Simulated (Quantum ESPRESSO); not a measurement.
# Simulated XPS, UPS and emission spectra of TiCo, part 11 of 15

Aim: the valence spectrum of TiCo from He I to hard X-rays, and which orbitals make each feature.

Quantum ESPRESSO 7.5; DFT, PBEsol, plane waves, ultrasoft GBRV pseudopotentials, scalar-relativistic (the session's first sound run).

So far. Step 6 (With LDA: self-consistent run): The run ends at a pressure of -15.46 GPa. Step 9 (With LDA: bands): Of the bands kept, 4 cross the Fermi level on this path, both spins counted.

### 12. Projected DOS and spectra

projwfc.x splits the states by atom and shell, which the spectra need, since each shell has its own cross section.

projwfc.in

```
&projwfc
  prefix = 'pes'
  outdir = './tmp'
  filpdos = 'pes'
  ngauss = 0
  degauss = 0.00735
  DeltaE = 0.05
  Emin = -19.57
  Emax = 28.43
/
```

Run with:

```
$ OMP_NUM_THREADS=1 mpirun -n 4 projwfc.x -nk 4 -in projwfc.in > projwfc.out
```

Output:

```text
[banner, memory and clock lines left out]
Program PROJWFC v.7.5 starts

          URL

     ./tmp/pes.save/

     IMPORTANT: XC functional enforced from input :
     Exchange-correlation= PBESOL
                           (   1   4  10   8   0   0   0)
     Any further DFT definition will be discarded
     Please, verify this is what you really want

     G-vector sticks info

     Check: negative core charge=   -0.000039

     negative rho (up, down):  9.618E-04 9.389E-04

     Gaussian broadening (read from input): ngauss,degauss=   0    0.007350

     Calling projwave ....

  Problem Sizes
  natomwfc =           23
  nbnd     =           24
  nkstot   =          572
  npwx     =          804
  nkb      =           36

     Atomic states used for projection
     (read from pseudopotential files):

     state #   1: atom   1 (Co ), wfc  1 (l=0 m= 1)
     state #   2: atom   1 (Co ), wfc  2 (l=1 m= 1)
     state #   3: atom   1 (Co ), wfc  2 (l=1 m= 2)
     state #   4: atom   1 (Co ), wfc  2 (l=1 m= 3)
     state #   5: atom   1 (Co ), wfc  3 (l=2 m= 1)
     state #   6: atom   1 (Co ), wfc  3 (l=2 m= 2)
     state #   7: atom   1 (Co ), wfc  3 (l=2 m= 3)
     state #   8: atom   1 (Co ), wfc  3 (l=2 m= 4)
     state #   9: atom   1 (Co ), wfc  3 (l=2 m= 5)
     state #  10: atom   1 (Co ), wfc  4 (l=0 m= 1)
     state #  11: atom   1 (Co ), wfc  5 (l=1 m= 1)
     state #  12: atom   1 (Co ), wfc  5 (l=1 m= 2)
     state #  13: atom   1 (Co ), wfc  5 (l=1 m= 3)
     state #  14: atom   2 (Ti ), wfc  1 (l=0 m= 1)
     state #  15: atom   2 (Ti ), wfc  2 (l=1 m= 1)
     state #  16: atom   2 (Ti ), wfc  2 (l=1 m= 2)
     state #  17: atom   2 (Ti ), wfc  2 (l=1 m= 3)
     state #  18: atom   2 (Ti ), wfc  3 (l=0 m= 1)
     state #  19: atom   2 (Ti ), wfc  4 (l=2 m= 1)
     state #  20: atom   2 (Ti ), wfc  4 (l=2 m= 2)
     state #  21: atom   2 (Ti ), wfc  4 (l=2 m= 3)
     state #  22: atom   2 (Ti ), wfc  4 (l=2 m= 4)
     state #  23: atom   2 (Ti ), wfc  4 (l=2 m= 5)

 k =   0.0000000000  0.0000000000  0.0000000000
==== e(   1) =   -79.01180 eV ====
     psi = 0.954*[#   1]+0.045*[#  18]
    |psi|^2 = 1.000
==== e(   2) =   -42.40970 eV ====
     psi = 0.333*[#   2]+0.333*[#   3]+0.333*[#   4]
    |psi|^2 = 1.000
==== e(   3) =   -42.40970 eV ====
     psi = 0.333*[#   2]+0.333*[#   3]+0.333*[#   4]
    |psi|^2 = 1.000
==== e(   4) =   -42.40970 eV ====
     psi = 0.333*[#   2]+0.333*[#   3]+0.333*[#   4]
    |psi|^2 = 1.000
==== e(   5) =   -40.44641 eV ====
     psi = 0.939*[#  14]+0.056*[#  10]+0.005*[#  18]
    |psi|^2 = 1.000
==== e(   6) =   -16.65217 eV ====
     psi = 0.329*[#  15]+0.329*[#  16]+0.329*[#  17]+0.004*[#  11]+0.004*[#  12]
          +0.004*[#  13]
    |psi|^2 = 1.000
==== e(   7) =   -16.65217 eV ====
     psi = 0.329*[#  15]+0.329*[#  16]+0.329*[#  17]+0.004*[#  11]+0.004*[#  12]
          +0.004*[#  13]
    |psi|^2 = 1.000
==== e(   8) =   -16.65217 eV ====
     psi = 0.329*[#  15]+0.329*[#  16]+0.329*[#  17]+0.004*[#  11]+0.004*[#  12]
          +0.004*[#  13]
    |psi|^2 = 1.000
==== e(   9) =     8.67211 eV ====
     psi = 0.518*[#  18]+0.418*[#  10]+0.044*[#  14]+0.020*[#   1]
    |psi|^2 = 1.000
==== e(  10) =    12.30356 eV ====
     psi = 0.347*[#   5]+0.347*[#   8]+0.141*[#  19]+0.141*[#  22]
    |psi|^2 = 0.977
==== e(  11) =    12.30356 eV ====
     psi = 0.347*[#   5]+0.347*[#   8]+0.141*[#  19]+0.141*[#  22]
    |psi|^2 = 0.977
==== e(  12) =    14.51844 eV ====
     psi = 0.302*[#   6]+0.302*[#   7]+0.302*[#   9]+0.031*[#  20]+0.031*[#  21]
          +0.031*[#  23]
    |psi|^2 = 0.998
==== e(  13) =    14.51844 eV ====
     psi = 0.302*[#   6]+0.302*[#   7]+0.302*[#   9]+0.031*[#  20]+0.031*[#  21]
          +0.031*[#  23]
    |psi|^2 = 0.998
==== e(  14) =    14.51844 eV ====
     psi = 0.302*[#   6]+0.302*[#   7]+0.302*[#   9]+0.031*[#  20]+0.031*[#  21]
          +0.031*[#  23]
    |psi|^2 = 0.998
==== e(  15) =    16.96749 eV ====
     psi = 0.342*[#  19]+0.342*[#  22]+0.150*[#   5]+0.150*[#   8]
    |psi|^2 = 0.985
==== e(  16) =    16.96749 eV ====
     psi = 0.342*[#  19]+0.342*[#  22]+0.150*[#   5]+0.150*[#   8]
    |psi|^2 = 0.985
[...]
psi = 0.301*[#  20]+0.301*[#  21]+0.301*[#  23]+0.031*[#   6]+0.031*[#   7]
          +0.031*[#   9]
[...]
psi = 0.301*[#  20]+0.301*[#  21]+0.301*[#  23]+0.031*[#   6]+0.031*[#   7]
          +0.031*[#   9]
[...]
psi = 0.301*[#  20]+0.301*[#  21]+0.301*[#  23]+0.031*[#   6]+0.031*[#   7]
          +0.031*[#   9]
[...]
psi = 0.312*[#  11]+0.312*[#  12]+0.312*[#  13]+0.004*[#  15]+0.004*[#  16]
          +0.004*[#  17]
[...]
psi = 0.312*[#  11]+0.312*[#  12]+0.312*[#  13]+0.004*[#  15]+0.004*[#  16]
          +0.004*[#  17]
[...]
psi = 0.312*[#  11]+0.312*[#  12]+0.312*[#  13]+0.004*[#  15]+0.004*[#  16]
          +0.004*[#  17]
[...]
psi = 0.015*[#  19]+0.015*[#  22]+0.002*[#   5]+0.002*[#   8]
[...]
psi = 0.015*[#  19]+0.015*[#  22]+0.002*[#   5]+0.002*[#   8]
[...]
k =   0.0000000000  0.0000000000  0.0500000000
[...]
psi = 0.955*[#   1]+0.044*[#  18]
[...]
psi = 0.333*[#   2]+0.333*[#   3]+0.333*[#   4]
[...]
psi = 0.333*[#   2]+0.333*[#   3]+0.333*[#   4]
[...]
psi = 0.333*[#   2]+0.333*[#   3]+0.333*[#   4]
[...]
psi = 0.936*[#  14]+0.053*[#  10]+0.004*[#  18]+0.002*[#  11]+0.002*[#  12]
          +0.002*[#  13]
[...]
psi = 0.329*[#  15]+0.329*[#  16]+0.329*[#  17]+0.004*[#  11]+0.004*[#  12]
          +0.004*[#  13]
[...]
psi = 0.329*[#  15]+0.329*[#  16]+0.329*[#  17]+0.004*[#  11]+0.004*[#  12]
          +0.004*[#  13]
[...]
psi = 0.329*[#  15]+0.329*[#  16]+0.329*[#  17]+0.004*[#  11]+0.004*[#  12]
          +0.004*[#  13]
[...]
+0.003*[#  12]+0.003*[#  13]
[...]
psi = 0.348*[#   5]+0.348*[#   8]+0.140*[#  19]+0.140*[#  22]
[...]
+0.002*[#  12]+0.002*[#  13]
[...]
psi = 0.343*[#  19]+0.343*[#  22]+0.149*[#   5]+0.149*[#   8]
[...]
+0.001*[#  12]+0.001*[#  13]
[...]
+0.031*[#   9]+0.002*[#  11]+0.002*[#  12]+0.002*[#  13]
[...]
+0.031*[#   9]+0.002*[#  11]+0.002*[#  12]+0.002*[#  13]
[...]
+0.004*[#  22]+0.004*[#  15]+0.004*[#  16]+0.004*[#  17]+0.001*[#   1]
[...]
+0.002*[#  15]+0.002*[#  16]+0.002*[#  17]
[...]
+0.026*[#  13]+0.005*[#  19]+0.005*[#  22]
[...]
k =   0.0000000000  0.0000000000  0.4000000000
[...]
psi = 0.994*[#   1]+0.004*[#  18]
[...]
+0.001*[#  11]+0.001*[#  12]+0.001*[#  13]
[...]
+0.002*[#  15]+0.002*[#  16]+0.002*[#  17]
[...]
+0.002*[#  16]+0.002*[#  17]+0.001*[#  18]
[...]
+0.018*[#  13]+0.002*[#  19]+0.002*[#  22]
[...]
k =   0.0000000000  0.0000000000  0.4500000000
[...]
psi = 0.998*[#   1]+0.001*[#  18]
[...]
+0.002*[#  11]+0.002*[#  12]+0.002*[#  13]
[...]
+0.002*[#   2]+0.002*[#   3]+0.002*[#   4]
[...]
psi = 0.008*[#   5]+0.008*[#   8]
[...]
k =   0.0000000000  0.0000000000 -0.5000000000
[...]
psi = 1.000*[#   1]
[...]
psi = 0.492*[#   5]+0.492*[#   8]
[...]
psi = 0.484*[#  19]+0.484*[#  22]
[...]
psi = 0.008*[#   5]+0.008*[#   8]
[...]
k =   0.0000000000  0.0500000000  0.0500000000
[...]
psi = 0.955*[#   1]+0.043*[#  18]
[...]
k =   0.0000000000  0.0500000000  0.1000000000
[...]
psi = 0.332*[#   2]+0.332*[#   3]+0.332*[#   4]+0.001*[#  18]
[...]
psi = 0.347*[#  19]+0.347*[#  22]+0.144*[#   5]+0.144*[#   8]
[...]
k =   0.0000000000  0.0500000000  0.1500000000
[...]
psi = 0.353*[#  19]+0.353*[#  22]+0.136*[#   5]+0.136*[#   8]
[...]
k =   0.0000000000  0.0500000000  0.2000000000
[...]
k =   0.0000000000  0.0500000000  0.2500000000
[...]
k =   0.0000000000  0.0500000000  0.3000000000
[...]
k =   0.0000000000  0.0500000000  0.3500000000
[...]
k =   0.0000000000  0.0500000000  0.4000000000
[...]
psi = 0.993*[#   1]+0.004*[#  18]
[...]
k =   0.0000000000  0.0500000000  0.4500000000
[...]
psi = 0.997*[#   1]+0.001*[#  18]
[...]
psi = 0.322*[#  15]+0.322*[#  16]+0.322*[#  17]+0.030*[#  10]
[...]
k =   0.0000000000  0.0500000000 -0.5000000000
[...]
psi = 0.999*[#   1]
[...]
psi = 0.322*[#  15]+0.322*[#  16]+0.322*[#  17]+0.031*[#  10]
[...]
+0.015*[#  21]+0.015*[#  23]+0.001*[#   5]+0.001*[#   8]
[...]
+0.028*[#  23]+0.001*[#   2]+0.001*[#   3]+0.001*[#   4]
[...]
k =   0.0000000000  0.1000000000  0.1000000000
[...]
+0.018*[#   9]+0.013*[#  11]+0.013*[#  12]+0.013*[#  13]
[...]
k =   0.0000000000  0.1000000000  0.1500000000
[...]
psi = 0.333*[#   2]+0.333*[#   3]+0.333*[#   4]
[...]
psi = 0.332*[#   2]+0.332*[#   3]+0.332*[#   4]
[...]
psi = 0.432*[#  18]+0.389*[#  10]+0.043*[#  14]+0
[... cut ...]
*[#  15]+0.002*[#  16]+0.002*[#  17]+0.002*[#  10]
[...]
+0.007*[#  10]+0.002*[#  15]+0.002*[#  16]+0.002*[#  17]
[...]
k =   0.3500000000  0.3500000000  0.4000000000
[...]
psi = 0.332*[#   2]+0.332*[#   3]+0.332*[#   4]+0.001*[#  14]
[...]
psi = 0.333*[#   2]+0.333*[#   3]+0.333*[#   4]
[...]
psi = 0.333*[#   2]+0.333*[#   3]+0.333*[#   4]
[...]
+0.001*[#  13]+0.001*[#   6]+0.001*[#   7]+0.001*[#   9]
[...]
+0.004*[#   9]+0.003*[#  10]+0.002*[#  19]+0.002*[#  22]
[...]
+0.014*[#  20]+0.014*[#  21]+0.014*[#  23]+0.002*[#  18]
[...]
+0.002*[#  17]
[...]
+0.003*[#   7]+0.003*[#   9]+0.001*[#  19]+0.001*[#  22]
[...]
k =   0.3500000000  0.3500000000  0.4500000000
[...]
psi = 0.332*[#   2]+0.332*[#   3]+0.332*[#   4]+0.001*[#  14]
[...]
psi = 0.333*[#   2]+0.333*[#   3]+0.333*[#   4]
[...]
psi = 0.333*[#   2]+0.333*[#   3]+0.333*[#   4]
[...]
+0.006*[#  13]
[...]
+0.001*[#   9]
[...]
+0.004*[#   7]+0.004*[#   9]
[...]
+0.015*[#  11]+0.015*[#  12]+0.015*[#  13]
[...]
+0.001*[#  20]+0.001*[#  21]+0.001*[#  23]
[...]
+0.001*[#  12]+0.001*[#  13]
[...]
+0.002*[#  17]
[...]
+0.002*[#  15]+0.002*[#  16]+0.002*[#  17]
[...]
+0.001*[#   7]+0.001*[#   9]
[...]
+0.008*[#   9]+0.003*[#   5]+0.003*[#   8]
[...]
+0.003*[#   9]+0.002*[#   5]+0.002*[#   8]
[...]
+0.004*[#   7]+0.004*[#   9]
[...]
k =   0.3500000000  0.3500000000 -0.5000000000
[...]
psi = 0.332*[#   2]+0.332*[#   3]+0.332*[#   4]+0.001*[#  14]
[...]
psi = 0.333*[#   2]+0.333*[#   3]+0.333*[#   4]
[...]
psi = 0.333*[#   2]+0.333*[#   3]+0.333*[#   4]
[...]
+0.006*[#  13]
[...]
+0.001*[#   9]
[...]
+0.005*[#  13]+0.002*[#  18]
[...]
+0.025*[#   5]+0.025*[#   8]
[...]
+0.002*[#  15]+0.002*[#  16]+0.002*[#  17]
[...]
+0.082*[#  11]+0.082*[#  12]+0.082*[#  13]
[...]
+0.004*[#   7]+0.004*[#   9]+0.003*[#  15]+0.003*[#  16]+0.003*[#  17]
          +0.002*[#  14]
[...]
psi = 0.456*[#   5]+0.456*[#   8]+0.017*[#  20]+0.017*[#  21]+0.017*[#  23]
          +0.013*[#  10]+0.005*[#  11]+0.005*[#  12]+0.005*[#  13]+0.003*[#   6]
          +0.003*[#   7]+0.003*[#   9]
    |psi|^2 = 0.999
==== e(  16) =    16.67161 eV ====
     psi = 0.364*[#   5]+0.364*[#   8]+0.076*[#  20]+0.076*[#  21]+0.076*[#  23]
          +0.014*[#  11]+0.014*[#  12]+0.014*[#  13]
    |psi|^2 = 0.999
==== e(  17) =    18.70000 eV ====
     psi = 0.444*[#  19]+0.444*[#  22]+0.029*[#   6]+0.029*[#   7]+0.029*[#   9]

    |psi|^2 = 0.975
==== e(  18) =    19.21708 eV ====
     psi = 0.435*[#  19]+0.435*[#  22]+0.021*[#   6]+0.021*[#   7]+0.021*[#   9]
          +0.016*[#  20]+0.016*[#  21]+0.016*[#  23]+0.008*[#  18]+0.001*[#  11]
          +0.001*[#  12]+0.001*[#  13]
    |psi|^2 = 0.992
==== e(  19) =    22.09745 eV ====
     psi = 0.118*[#  20]+0.118*[#  21]+0.118*[#  23]+0.114*[#  11]+0.114*[#  12]
          +0.114*[#  13]+0.067*[#  10]+0.032*[#   6]+0.032*[#   7]+0.032*[#   9]
          +0.002*[#  15]+0.002*[#  16]+0.002*[#  17]+0.002*[#   5]+0.002*[#   8]

    |psi|^2 = 0.870
==== e(  20) =    22.13958 eV ====
     psi = 0.162*[#  18]+0.104*[#  11]+0.104*[#  12]+0.104*[#  13]+0.085*[#  20]
          +0.085*[#  21]+0.085*[#  23]+0.046*[#  19]+0.046*[#  22]+0.039*[#   6]
          +0.039*[#   7]+0.039*[#   9]+0.002*[#  15]+0.002*[#  16]+0.002*[#  17]

    |psi|^2 = 0.944
==== e(  21) =    24.87292 eV ====
     psi = 0.743*[#  10]+0.045*[#  11]+0.045*[#  12]+0.045*[#  13]+0.011*[#  20]
          +0.011*[#  21]+0.011*[#  23]+0.007*[#   1]+0.001*[#   6]+0.001*[#   7]
          +0.001*[#   9]
    |psi|^2 = 0.924
==== e(  22) =    26.25781 eV ====
     psi = 0.021*[#  19]+0.021*[#  22]+0.010*[#   6]+0.010*[#   7]+0.010*[#   9]

    |psi|^2 = 0.074
==== e(  23) =    26.53878 eV ====
     psi = 0.23
```

Elapsed: 2.9 s, on 4 MPI ranks of Arm Neoverse V1, shared host; 13 s of CPU time.

This step gave:

| Item | Value |
| --- | --- |
| share of occupied states in no projected shell | 0.0063 of the occupied states in the window |
| DOS at the Fermi level | 2.150 states/eV/cell |

Maxima picked by a test of local sharpness, so broad peaks and shoulders can be missing; peaks within 0.45 eV of a curve's cut are left out. Valence peaks, by row:

| photon energy (eV) | binding energy (eV) | height (% of the maximum within 13 eV) | main shell | its share (%) |
| --- | --- | --- | --- | --- |
| 21.2 | 2.695 | 66.59 | Co 3d | 51.51 |
| 21.2 | 2.145 | 100 | Co 3d | 53.44 |
| 21.2 | 0.1952 | 32.48 | Ti 3d | 79.29 |
| 40.8 | 2.695 | 65.62 | Co 3d | 71.45 |
| 40.8 | 2.145 | 100 | Co 3d | 73.05 |
| 40.8 | 0.1952 | 23.71 | Ti 3d | 64.07 |
| 400 | 33.2 | 309.6 | Ti 3p | 99.83 |
| 400 | 2.145 | 100 | Co 3d | 94.65 |
| 400 | 0.1952 | 13.95 | Co 3d | 78.24 |
| 1487 | 33.2 | 1007 | Ti 3p | 99.85 |
| 1487 | 2.695 | 64.92 | Co 3d | 92.84 |
| 1487 | 2.145 | 100 | Co 3d | 93.92 |
| 1487 | 0.1952 | 14.48 | Co 3d | 74.81 |
| 9252 | 33.2 | 1982 | Ti 3p | 99.51 |
| 9252 | 5.845 | 34.6 | Co 4s | 65.78 |
| 9252 | 4.295 | 100 | Co 4s | 83.62 |
| 9252 | 3.545 | 77.26 | Co 4s | 45.81 |
| 9252 | 2.095 | 55.89 | Co 3d | 67.42 |
| 9252 | 0.5952 | 24.3 | Co 4s | 63.06 |

Spectra as before, but with a recipe of its own (widths, and in some runs the light), which changes peak heights and what is resolved: Gaussian 0.2 eV, Lorentzian 0.1 eV plus 0 times the binding energy, unpolarised light, analyser at 90°, Fermi edge at 300 K; some photon energies differ too.

The two runs compared:

| quantity | this run | base run | difference |
| --- | --- | --- | --- |
| DOS at the Fermi level (states/eV/cell) | 2.1503 | 2.1537 | -0.00340 |

(Continued in part 12 of 15.)

[Logs are printed without paths, hosts, clocks, repeated set-up lines and the standing remarks that a program may print on its own settings, such as how far it seeks lower states.]

[Hosts, paths, dates, database ids (printed as entryN), source tags and the programs' standing remarks are cut or masked in the printed files.]

[Maps of the electrostatic potential energy from the unnamed code leave out the sawtooth potential of an applied field or a dipole correction, so their vacuum need not be flat; work functions include it.]

[Peak lists hold at most the 14 tallest peaks of each spectrum; further lines can be left out.]
